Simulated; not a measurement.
## WO3 (P4/ncc): converging the G0W0 gap

Aim: see how the G0W0 gap of WO3 (P4/ncc) on PBEsol moves with empty bands and screening cutoff, and what each rung costs.

Calculated with an electronic-structure code; G0W0 on PBEsol, plane waves, PAW.

**1. Set-up**

Symmetry: P4/ncc, No. 130, tetragonal system. Conventional cell: a = 5.288 Å, b = 5.288 Å, c = 7.863 Å, α = 90.00°, β = 90.00°, γ = 90.00°. W has 6 O at 1.76 to 2.18 Å nearest. Nearest to O lie 2 W at 1.90 Å. Nearest to O lie 2 W at 1.76 to 2.18 Å. Farther neighbours and most contacts between anions are not listed.

As a file:

```cif
data_structure
_symmetry_space_group_name_H-M 'P 1'
_symmetry_Int_Tables_number 1
_cell_length_a 5.2885
_cell_length_b 5.2885
_cell_length_c 7.8626
_cell_angle_alpha 90.000
_cell_angle_beta 90.000
_cell_angle_gamma 90.000
_cell_volume 219.90
loop_
_atom_site_label
_atom_site_type_symbol
_atom_site_fract_x
_atom_site_fract_y
_atom_site_fract_z
_atom_site_occupancy
W1 W 0.50000 0.00000 0.28201 1
W2 W 0.00000 0.50000 0.21799 1
W3 W 0.00000 0.50000 0.71799 1
W4 W 0.50000 0.00000 0.78201 1
O5 O 0.22114 0.77886 0.25000 1
O6 O 0.72114 0.72114 0.25000 1
O7 O 0.77886 0.22114 0.25000 1
O8 O 0.27886 0.27886 0.25000 1
O9 O 0.27886 0.72114 0.75000 1
O10 O 0.77886 0.77886 0.75000 1
O11 O 0.72114 0.27886 0.75000 1
O12 O 0.22114 0.22114 0.75000 1
O13 O 0.50000 0.00000 0.00529 1
O14 O 0.00000 0.50000 0.49471 1
O15 O 0.00000 0.50000 0.99471 1
O16 O 0.50000 0.00000 0.50529 1
```

Geometry: measured cell, ions relaxed with PBEsol. The runs that relaxed it are not among those shown. Spin-orbit coupling is left out unless a step names it. The default PAW set here is soft_2. Its files were made with PBE.

**2. 166 empty bands, screening to 48 eV**

Now the one-shot GW correction: screening in the RPA, then the self-energy of the levels asked for.

Input file input.yaml:

```yaml
crystal:
  lattice:
    - [5.2885, 0.0, 0.0]
    - [0.0, 5.2885, 0.0]
    - [0.0, 0.0, 7.8626]
  atoms:
    - { symbol: W, position: [0.5, 0.0, 0.282010895] }
    - { symbol: W, position: [0.0, 0.5, 0.217989105] }
    - { symbol: W, position: [0.0, 0.5, 0.717989105] }
    - { symbol: W, position: [0.5, 0.0, 0.782010895] }
    - { symbol: O, position: [0.2211397811, 0.7788602189, 0.25] }
    - { symbol: O, position: [0.7211397811, 0.7211397811, 0.25] }
    - { symbol: O, position: [0.7788602189, 0.2211397811, 0.25] }
    - { symbol: O, position: [0.2788602189, 0.2788602189, 0.25] }
    - { symbol: O, position: [0.2788602189, 0.7211397811, 0.75] }
    - { symbol: O, position: [0.7788602189, 0.7788602189, 0.75] }
    - { symbol: O, position: [0.7211397811, 0.2788602189, 0.75] }
    - { symbol: O, position: [0.2211397811, 0.2211397811, 0.75] }
    - { symbol: O, position: [0.5, 0.0, 0.0052932372] }
    - { symbol: O, position: [0.0, 0.5, 0.4947067628] }
    - { symbol: O, position: [0.0, 0.5, 0.9947067628] }
    - { symbol: O, position: [0.5, 0.0, 0.5052932372] }
kpoints:
  mp_grid: { grid: [4, 4, 2] }
hamiltonian:
  xc: pbesol
scf:
  occupations: { method: fixed }
gw:
  n_empty_bands: 166
  ecut_chi: 48
  qp_bands: [v4, c4]
  qp_kpoints: band_edges
  screening: { model: contour_deformation }
```

Run with:

```console
> dft run input.yaml --threads 3 --pin off --max-ram 92160MiB --backend cuda --events-out ev --progress --plain --runs-dir out --devices 1 --max-vram 13GiB  # rebuilt from the run's record
```

Numbers of over 12 decimals in the logs are rounded to 6 here.

What it wrote:

```text
GPUs: using 1 of 1 available (devices: 1).
Engine: dft, x86_64-unknown-linux-gnu
Pseudopotentials: kind: paw
Pseudopotential: W, paw, valence charge 14, recommended cutoff 420 eV (normal), W.paw
Pseudopotential: O, paw, valence charge 6, recommended cutoff 420 eV (normal), O.paw
Functional definition: PBEsol
  exchange = pbesol_x
  correlation = pbesol_c
device memory: the entry about to start is reckoned to put 4.3 GiB on a device that reports 47.2 GiB free (of which the cap on the GPU budget leaves the run 13.0 GiB)
GPU FFT provider: cuFFT
GPU libraries: cuBLAS 13.8.2, cuFFT 12.4.0, cuSOLVER 12.3.4
Crystal: 16 atoms, lattice volume = 219.903 Å³
Basis set: ecut = 420 eV, 4291 PW (Γ)
Bands: 80, of which v1, the nominal top of the filled ones, is band 64 counted from 1 (63 counted from 0)
Symmetry: 16 space group operations
Space group: P4/ncc (ITA 130), of the structure as read, at distance tolerance 6.0e-5 Å
k-points: 12 of 32
Non-local potential: W, projectors of the file, l = 0: 3, l = 1: 2, l = 2: 2, l = 3: 1
Non-local potential: O, projectors of the file, l = 0: 2, l = 1: 2, l = 2: 1
PAW form: soft (Blöchl's): semilocal exchange-correlation on the pseudo side does not see the compensation charge
PAW frozen core: W, regenerated for the run's functional, and the local potential with it (the file was generated under x = pbe(κ = 0.804, μ = 0.219515), c = pbe(β = 0.066725))
PAW frozen core: O, regenerated for the run's functional, and the local potential with it (the file was generated under x = pbe(κ = 0.804, μ = 0.219515), c = pbe(β = 0.066725))
PAW one-centre angular grid: W, 590 points (default); XC on 64 Gauss nodes
PAW one-centre angular grid: O, 110 points (default); XC on 64 Gauss nodes
Initial density: superposition of atomic densities (neutral atoms: chi_scale 0, normalization atom), corrected by the library's trained network
Initial wavefunctions: pseudopotential atomic-orbital guess
GPU buffer pool allocated for 69984 grid points (all kernels)
GPU transforms: local potential and band sums: pruned to the plane-wave sphere, on 36×36×54
Functional: x = pbesol(κ = 0.804, μ = 0.123457), c = pbesol(β = 0.046)
SCF iter   1: F=—  HF=-47760.959661 eV  |F-HF|=—  |Δ(HF+E_count)|=         —  Δρ=1.71e-2  dr2=5.64e-1  ethr=1.77e-3  ⟨swp⟩=4.8  Hψ=3300  notcnv=0  defer=154
preconditioner: auto → Resta (q_TF=auto, 2.493 Å⁻¹)  ε∞=5.8  [insulator: Δε(μ)=0.588 eV  Ē_g=11.257 eV  n_scr=50 (ndim 8)  ℏωp=24.5 eV  f_vac=0.187  ε∞_Penn≈5.8]
SCF iter   2: F=—  HF=-47760.851412 eV  |F-HF|=—  |Δ(HF+E_count)|=   1.08e-1  Δρ=5.65e-3  dr2=6.57e-2  ethr=4.40e-4  ⟨swp⟩=2.0  Hψ=1571  notcnv=0  defer=159
SCF iter   3: F=—  HF=-47760.839125 eV  |F-HF|=—  |Δ(HF+E_count)|=   1.23e-2  Δρ=1.52e-3  dr2=3.08e-3  ethr=5.13e-5  ⟨swp⟩=2.0  Hψ=1301  notcnv=0  defer=162
SCF iter   4: F=—  HF=-47760.839439 eV  |F-HF|=—  |Δ(HF+E_count)|=   3.14e-4  Δρ=6.92e-4  dr2=9.54e-4  ethr=2.41e-6  ⟨swp⟩=2.0  Hψ=1635  notcnv=0  defer=164
SCF iter   5: F=—  HF=-47760.839279 eV  |F-HF|=—  |Δ(HF+E_count)|=   1.60e-4  Δρ=1.67e-4  dr2=4.27e-5  ethr=7.46e-7  ⟨swp⟩=2.0  Hψ=1335  notcnv=0  defer=135
SCF iter   6: F=—  HF=-47760.839300 eV  |F-HF|=—  |Δ(HF+E_count)|=   2.12e-5  Δρ=4.07e-5  dr2=5.90e-6  ethr=3.34e-8  ⟨swp⟩=2.5  Hψ=1691  notcnv=0  defer=121
SCF iter   7: F=—  HF=-47760.839300 eV  |F-HF|=—  |Δ(HF+E_count)|=   3.19e-7  Δρ=1.39e-5  dr2=7.57e-7  ethr=4.61e-9  ⟨swp⟩=2.0  Hψ=1025  notcnv=0  defer=121
SCF iter   8: F=-47760.839301 eV  HF=-47760.839301 eV  |F-HF|=7.39e-8  |Δ(HF+E_count)|=   7.76e-7  Δρ=3.08e-6  dr2=3.60e-8  ethr=7.81e-11  ⟨swp⟩=11.2  Hψ=3529  notcnv=0
SCF 1 converged in 8 iterations: F = -47760.839301 eV  dr2 = 3.60e-8
  greatest PAW one-centre occupation: 1.000 electrons in one spin orbital (limit 2), on the W atom at site 2 (counted from 0), in its partial waves of l = 0
device memory: the entry about to start is reckoned to put 5.4 GiB (of the 5.4 GiB reckoned in all, the device holds 0.1 GiB already) on a device that reports 50.6 GiB free (of which the cap on the GPU budget leaves the run 12.9 GiB)
NSCF: frozen V_eff on 12 k-points
the band table was solved once the SCF had ended and its energy, with any forces and stress, was formed, with the checks that follow a solve (3625 applications of the Hamiltonian). They found nothing against the state; the energy, forces and stress were not computed again (output.eigenvalues in the input reference)
device memory: the entry about to start is reckoned to put 4.4 GiB on a device that reports 50.7 GiB free (of which the cap on the GPU budget leaves the run 13.0 GiB)
NSCF: frozen V_eff on 12 k-points
G₀W₀ screening: q 1/12
[... further progress lines ...]
SCF converged after 8 iterations
Free energy (F): -47760.839301 eV
Harris-Foulkes:  -47760.839301 eV  (|F-HF|=7.39e-8)
Internal energy: -47760.839301 eV  (E = F + TS)
E sigma→0 (E₀):  -47760.839301 eV
Fermi energy:    5.933745 eV
--- Per-component energies (eV) ---
  E_band       = -1402.554363
  E_kinetic    = 3873.501525
  E_local      = -10776.586605  (includes V_loc(G=0)·N_el)
  E_nonlocal   = 580.635689
  E_hartree    = 3953.057427
  E_xc         = -1919.904868
  E_vxc        = -2055.426973  (∫ρ·V_xc dr)
  E_paw        = -35568.188353  (= ΣΔE_a)
  E_vpaw       = -930.827699  (= ΣTr[D̂ρ^β])
  E_aug_tail   = 0.029378  (compensation charges beyond the density's cutoff)
  E_ewald      = -7904.694119
  E_core_change = 1.310624  (= ΣΔE_core)
  E_smearing   = -0.000000  (= −TS)
  E_closure    = -0.000000  (closes the sum)
  Σ components = -47760.839301   (vs F -47760.839301, Δ=0.00e0)
--- Band table (eV; the first three rows and the last of 12) ---
  k-point 0: bands = [... 60 lower, 5.8121, 5.8121, 5.9329, 5.9331, 6.7668, 6.7752, 7.6432, 7.6432, ... 12 higher]
  k-point 1: bands = [... 60 lower, 5.2187, 5.2187, 5.9337, 5.9337, 6.7711, 6.7711, 8.8628, 8.8628, ... 12 higher]
  k-point 2: bands = [... 60 lower, 5.6753, 5.7465, 5.7512, 5.7606, 7.8971, 7.9385, 8.1520, 8.3249, ... 12 higher]
  k-point 11: bands = [... 60 lower, 5.1955, 5.1955, 5.1955, 5.1955, 8.9389, 8.9389, 8.9389, 8.9389, ... 12 higher]
--- G₀W₀: contour deformation, 7 samples at zero and on the imaginary axis and 1 off it, 32 q-points, 166 empty bands' worth ---
  eigenvalues of the whole cell's RPA ε∞ on this k-mesh (on a slab, of 1 + 4πα/V) = 5.0561, 9.2279, 9.2279; static W/v taken at q = 0 is 0.136536
  bands read: the sum over 230 bands ends inside a degenerate multiplet in 2 slots, whose members it reads at an even weight; the widest, k=5: bands 229 to 232 (counted from 1) at 2/4 each
  gw.qp_kpoints: band_edges: 11 of 12 stored k-points solved, in 1 pass; an edge of the gap read off the rows below is read off those points alone
    valence top: of the k-points left out ik 9 came nearest to being solved in a further pass, in band 63 (counted from 1, as in the quasiparticle table): it holds the edge there only if its correction is more favourable than any solved in that band by at least 0.741 eV; those differ by 0.114 eV
    conduction bottom: of the k-points left out ik 9 came nearest to being solved in a further pass, in band 65 (counted from 1, as in the quasiparticle table): it holds the edge there only if its correction is more favourable than any solved in that band by at least 2.420 eV; those differ by 0.146 eV
    ik  band        ε_KS         Σx   Σc(E_QP)       V_xc       Z   E_QP_lin       E_QP  E_QP is
     0    61      5.8121   -26.0676     4.8997   -21.2005  0.7115     5.8447     5.8447  root
     0    62      5.8121   -26.0676     4.8997   -21.2005  0.7115     5.8447     5.8447  root
     0    63      5.9329   -26.1670     5.0577   -21.1747  0.7094     5.9982     5.9983  root
     0    64      5.9331   -26.1537     5.0546   -21.1636  0.7096     5.9976     5.9978  root
     0    65      6.7668   -15.5923    -3.5896   -20.3319  0.7800     7.9490     7.9169  root
     0    66      6.7752   -15.5437    -3.6115   -20.3052  0.7800     7.9575     7.9252  root
     0    67      7.6432   -15.7636    -3.4366   -20.4070  0.7698     8.8889     8.8500  root
     0    68      7.6432   -15.7636    -3.4366   -20.4070  0.7698     8.8889     8.8500  root
     1    61      5.2187   -25.5336     4.9930   -20.5096  0.7030     5.1877     5.1878  root
     1    62      5.2187   -25.5336     4.9930   -20.5096  0.7030     5.1877     5.1878  root
     1    63      5.9337   -26.1663     5.0601   -21.1712  0.7094     5.9985     5.9987  root
     1    64      5.9337   -26.1663     5.0601   -21.1712  0.7094     5.9985     5.9987  root
     1    65      6.7711   -15.5687    -3.6011   -20.3199  0.7800     7.9535     7.9213  root
     1    66      6.7711   -15.5687    -3.6011   -20.3199  0.7800     7.9535     7.9213  root
     1    67      8.8628   -16.6098    -3.6514   -21.5399  0.7520    10.1951    10.1414  root
     1    68      8.8628   -16.6098    -3.6514   -21.5399  0.7520    10.1951    10.1414  root
     2    61      5.6753   -26.0308     4.9843   -21.0520  0.7094     5.6808     5.6808  root
     2    62      5.7465   -26.0069     5.0522   -21.0001  0.7078     5.7918     5.7919  root
     2    63      5.7512   -26.0275     5.0363   -21.0380  0.7081     5.7979     5.7980  root
     2    64      5.7606   -26.1130     4.9585   -21.1756  0.7104     5.7817     5.7817  root
     2    65      7.8971   -16.5267    -3.3536   -21.0297  0.7605     9.0828     9.0465  root
     2    66      7.9385   -16.5581    -3.3593   -21.0614  0.7595     9.1188     9.0824  root
     2    67      8.1520   -16.1014    -3.4893   -20.8102  0.7633     9.4146     9.3715  root
     2    68      8.3249   -16.3253    -3.4290   -20.9647  0.7589     9.5787     9.5352  root
[...]
11    61      5.1955   -25.6337     5.0584   -20.5269  0.7029     5.1471     5.1472  root
    11    62      5.1955   -25.6337     5.0584   -20.5269  0.7029     5.1471     5.1472  root
    11    63      5.1955   -25.6337     5.0584   -20.5269  0.7029     5.1471     5.1472  root
    11    64      5.1955   -25.6337     5.0584   -20.5269  0.7029     5.1471     5.1472  root
    11    65      8.9389   -16.6378    -3.7075   -21.6350  0.7504    10.2844    10.2285  root
    11    66      8.9389   -16.6378    -3.7075   -21.6350  0.7504    10.2844    10.2285  root
    11    67      8.9389   -16.6378    -3.7075   -21.6350  0.7504    10.2844    10.2285  root
    11    68      8.9389   -16.6378    -3.7075   -21.6350  0.7504    10.2844    10.2285  root
```

The job ended after 21 s (1 × NVIDIA H100 80GB HBM3 (shared by 6 runs) with 3 threads of AMD EPYC 7R13 (Zen 3), shared host; peak memory 1.4 GiB; 28 s of CPU time).

Reading the cycles: dr2 is the Hartree energy of the density residual (eV), the measure of convergence; HF is the Harris–Foulkes estimate of the energy, which meets the free energy F at convergence.

Numbers from this step:

```
bands summed                                 : 230
RPA ε∞ on this mesh (eigenvalues)            : 5.056, 9.228, 9.228
plane waves in the screening matrix          : 153
q-points in the mesh                         : 32
G0W0 gap on the mesh                         : 1.918 eV
k of the valence top                         : 0, 0, -0.5
k of the conduction bottom                   : 0, 0, 0
starting gap on the mesh                     : 0.8331 eV
Z at the valence top                         : 0.7094
Z at the conduction bottom                   : 0.7800
least direct G0W0 gap on the computed points : 1.919 eV
```

The gap on the mesh goes from 0.83 eV to 1.92 eV, a correction of +1.09 eV. Between the two edge states, bare exchange in place of the xc potential would open the gap by 9.73 eV, and correlation takes back 8.65 eV.

**3. 469 empty bands, screening to 96 eV**

Another rung: the empty bands reach about as high as the screening cutoff, so the two stay in balance.

Changes to input.yaml since step 2:

```diff
@@ -29,4 +29,4 @@
 gw:
-  n_empty_bands: 166
-  ecut_chi: 48
+  n_empty_bands: 469
+  ecut_chi: 96
   qp_bands: [v4, c4]
```

What it wrote:

```text
GPUs: using 1 of 1 available (devices: 1).
[...]
GPU FFT provider: cuFFT
GPU libraries: cuBLAS 13.8.2, cuFFT 12.4.0, cuSOLVER 12.3.4
Crystal: 16 atoms, lattice volume = 219.903 Å³
Basis set: ecut = 420 eV, 4291 PW (Γ)
Bands: 80, of which v1, the nominal top of the filled ones, is band 64 counted from 1 (63 counted from 0)
Symmetry: 16 space group operations
[...]
k-points: 12 of 32
[...]
GPU buffer pool allocated for 69984 grid points (all kernels)
[...]
SCF iter   1: F=—  HF=-47760.959661 eV  |F-HF|=—  |Δ(HF+E_count)|=         —  Δρ=1.71e-2  dr2=5.64e-1  ethr=1.77e-3  ⟨swp⟩=4.8  Hψ=3300  notcnv=0  defer=154
[...]
SCF iter   8: F=-47760.839301 eV  HF=-47760.839301 eV  |F-HF|=7.39e-8  |Δ(HF+E_count)|=   7.76e-7  Δρ=3.08e-6  dr2=3.60e-8  ethr=7.81e-11  ⟨swp⟩=11.2  Hψ=3529  notcnv=0
SCF 1 converged in 8 iterations: F = -47760.839301 eV  dr2 = 3.60e-8
[...]
NSCF: frozen V_eff on 12 k-points
[...]
G₀W₀ screening: q 1/12
[... further progress lines ...]
SCF converged after 8 iterations
Free energy (F): -47760.839301 eV
[...]
Internal energy: -47760.839301 eV  (E = F + TS)
E sigma→0 (E₀):  -47760.839301 eV
Fermi energy:    5.933745 eV
[...]
--- Band table (eV; the first three rows and the last of 12) ---
  k-point 0: bands = [... 60 lower, 5.8121, 5.8121, 5.9329, 5.9331, 6.7668, 6.7752, 7.6432, 7.6432, ... 12 higher]
  k-point 1: bands = [... 60 lower, 5.2187, 5.2187, 5.9337, 5.9337, 6.7711, 6.7711, 8.8628, 8.8628, ... 12 higher]
  k-point 2: bands = [... 60 lower, 5.6753, 5.7465, 5.7512, 5.7606, 7.8971, 7.9385, 8.1520, 8.3249, ... 12 higher]
  k-point 11: bands = [... 60 lower, 5.1955, 5.1955, 5.1955, 5.1955, 8.9389, 8.9389, 8.9389, 8.9389, ... 12 higher]
[...]
0    61      5.8121   -26.0676     4.7094   -21.2005  0.7024     5.6537     5.6544  root
     0    62      5.8121   -26.0676     4.7094   -21.2005  0.7024     5.6537     5.6544  root
     0    63      5.9329   -26.1670     4.8752   -21.1747  0.6990     5.8154     5.8158  root
     0    64      5.9331   -26.1537     4.8720   -21.1636  0.6992     5.8147     5.8151  root
     0    65      6.7668   -15.5923    -3.9729   -20.3319  0.7745     7.5489     7.5336  root
     0    66      6.7752   -15.5437    -3.9949   -20.3052  0.7745     7.5572     7.5418  root
     0    67      7.6432   -15.7636    -3.7604   -20.4070  0.7636     8.5446     8.5263  root
     0    68      7.6432   -15.7636    -3.7604   -20.4070  0.7636     8.5446     8.5263  root
[...]
11    65      8.9389   -16.6378    -4.0289   -21.6350  0.7431     9.9348     9.9072  root
    11    66      8.9389   -16.6378    -4.0289   -21.6350  0.7431     9.9348     9.9072  root
    11    67      8.9389   -16.6378    -4.0289   -21.6350  0.7431     9.9348     9.9072  root
    11    68      8.9389   -16.6378    -4.0289   -21.6350  0.7431     9.9348     9.9072  root
```

Wall time 39 s (1 × NVIDIA H100 80GB HBM3 (shared by 6 runs) with 3 threads); peak memory 2 GiB; 58 s of CPU time.

Numbers from this step:

```yaml
bands_summed: 533
rpa_eps_infinity_on_this_mesh_eigenvalues: 5.030, 9.183, 9.183
plane_waves_in_the_screening_matrix: 485
q_points_in_the_mesh: 32
g0w0_gap_on_the_mesh: 1.717 eV
k_of_the_valence_top: 0, 0, -0.5
k_of_the_conduction_bottom: 0, 0, 0
starting_gap_on_the_mesh: 0.8331 eV
z_at_the_valence_top: 0.6990
z_at_the_conduction_bottom: 0.7745
least_direct_g0w0_gap_on_the_computed_points: 1.718 eV
```

Against the run with 4×4×2 mesh, 166 empty bands, screening to 48 eV, the gap moves by −0.20 eV.

**4. 1010 empty bands, screening to 160 eV**

Changes to input.yaml since step 3:

```diff
@@ -29,4 +29,4 @@
 gw:
-  n_empty_bands: 469
-  ecut_chi: 96
+  n_empty_bands: 1010
+  ecut_chi: 160.0
   qp_bands: [v4, c4]
```

What it wrote:

```text
GPUs: using 1 of 1 available (devices: 1).
[...]
GPU FFT provider: cuFFT
GPU libraries: cuBLAS 13.8.2, cuFFT 12.4.0, cuSOLVER 12.3.4
Crystal: 16 atoms, lattice volume = 219.903 Å³
Basis set: ecut = 420 eV, 4291 PW (Γ)
Bands: 80, of which v1, the nominal top of the filled ones, is band 64 counted from 1 (63 counted from 0)
Symmetry: 16 space group operations
[...]
k-points: 12 of 32
[...]
0    68      7.6432   -15.7636    -3.9700   -20.4070  0.7601     8.3278     8.3167  root
[...]
11    65      8.9389   -16.6378    -4.2625   -21.6350  0.7388     9.6903     9.6736  root
    11    66      8.9389   -16.6378    -4.2625   -21.6350  0.7388     9.6903     9.6736  root
    11    67      8.9389   -16.6378    -4.2625   -21.6350  0.7388     9.6903     9.6736  root
    11    68      8.9389   -16.6378    -4.2625   -21.6350  0.7388     9.6903     9.6736  root
[key lines of the parts left out:]
SCF converged after 8 iterations
Free energy (F): -47760.839301 eV
Fermi energy:    5.933745 eV
```

The job ended after 1.9 min (1 × NVIDIA H100 80GB HBM3 (shared by 6 runs) with 3 threads; peak memory 4.3 GiB).

This step gave:

- bands summed: 1074
- RPA ε∞ on this mesh (eigenvalues): 4.972, 9.122, 9.122
- plane waves in the screening matrix: 1025
- G0W0 gap on the mesh: 1.750 eV
- k of the valence top: 0, 0, -0.5
- k of the conduction bottom: 0, 0, 0
- starting gap on the mesh: 0.8331 eV
- least direct G0W0 gap on the computed points: 1.751 eV

Against the run with 4×4×2 mesh, 469 empty bands, screening to 96 eV, the gap moves by +0.03 eV.

(Continued in part 2 of 2.)

[Paths, hosts, dates, memory and timing lines, banners, echoed tables and standing remarks are left out of the program output.]

[Logs are printed without paths, hosts, clocks, repeated set-up lines and the standing remarks that a program may print on its own settings, such as how far it seeks lower states.]

[Runs of the session that timed out or met a known fault of the program may be left out.]

[Cells called generated may have been cut or substituted from an entry of the Crystallography Open Database or the Materials Project.]

[Hosts, paths, dates, database ids (printed as entryN), source tags and the programs' standing remarks are cut or masked in the printed files.]
